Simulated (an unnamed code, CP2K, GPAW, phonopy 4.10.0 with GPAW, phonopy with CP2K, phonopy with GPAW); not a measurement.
## Ta: heat capacity C_V against temperature, fitted and tested on a withheld row

System: Ta, 1 Ta in the cell, space group Im-3m. Cell as run: a = 2.875, b = 2.875, c = 2.875 Å, angles 70.5, 109.5, 70.5°, 1 atoms.

Method: DFT PBE, scalar-relativistic, numerical atomic orbitals (szp(dzp)), GPAW PAW setups (phonopy 4.10.0 with GPAW 26.7.0). Settings shared by all rows: szp(dzp) basis, grid spacing 0.2 Å, smearing width 0.1 eV, 6×6×6 k-mesh, 3×3×3 supercell, displacement 0.02 Å, n displaced cells 1. Run on this crystal but set aside and not shown: CP2K PBE DZVP-MOLOPT-SR-GTH (a grid too coarse for forces; it missed the first level by 27 % in the root mean square). These are harmonic frequencies at zero temperature: anharmonic shifts and linewidths and thermal expansion are left out. Spin-orbit coupling is left out, which can matter for the heavy elements here. The q mesh stands for a supercell only 8.6 Å across, so branches between the solved wavevectors are rough.

Harmonic thermodynamic functions per atom, summed by phonopy over a mesh off the zone centre; melting is ignored.

Results; the value marked ? is withheld:

```
temperature (K)  heat capacity C_V (J/mol-atom/K)
              0                              0.00
             50                             10.82
            100                             19.67
            200                             23.45
            300                                 ?
            400                             24.56
            500                             24.70
            600                             24.77
            700                             24.82
            800                             24.85
            900                             24.87
           1000                             24.88
```

**Question.** What heat capacity C_V should the row at temperature = 300 K hold? Fit a suitable law to the other rows.

**Law.** At high temperature the harmonic heat capacity approaches 3R as C_V = 3R (1 − Θ²/20T² + b/T⁴), a parabola in 1/T², with Θ the second-moment Debye temperature. Only rows above 0.85 × 3R are used. In symbols, C_V = c0 + c1 w + c2 w², w = 10⁴/T², with heat capacity C_V in J/mol-atom/K.

**Fit.** Least squares on 8 rows gives c0 = 24.9449, c1 = -6.205 and c2 = 0.90178.

```
temperature (K)         w  computed     fit  computed − fit
            200      0.25     23.45  23.450           0.000
            400    0.0625     24.56  24.561          -0.001
            500      0.04     24.70  24.698           0.002
            600  0.027778     24.77  24.773          -0.003
            700  0.020408     24.82  24.819           0.001
            800  0.015625     24.85  24.848           0.002
            900  0.012346     24.87  24.868           0.002
           1000      0.01     24.88  24.883          -0.003
```

The intercept, 24.94, stands against 3R = 24.94 J/(mol K). From the linear term, Θ = √(−20 × 10⁴ c1 / c0) = 223 K.

**Prediction.** At temperature = 300 K, w = 0.11111, so the law predicts 24.267 J/mol-atom/K. The computed value is 24.26 J/mol-atom/K, within one unit of its last digit of the prediction. The row lies between fitted rows, so this is an interpolation. The miss is of the size of the rounding of the printed values.

The run (GPAW, forces on displaced supercells, PBE, Ta, 1 atom in the unit cell, k-mesh 6×6×6, basis szp(dzp), supercell 3×3×3) took 34 min on 4 MPI ranks of Arm Neoverse V1, shared host.

[Host names and launcher messages were left out of these logs when they were recorded.]

[Logs are printed without paths, hosts, clocks, repeated set-up lines and the standing remarks that a program may print on its own settings, such as how far it seeks lower states.]

[Hosts, paths, dates, database ids (printed as entryN), source tags and the programs' standing remarks are cut or masked in the printed files.]
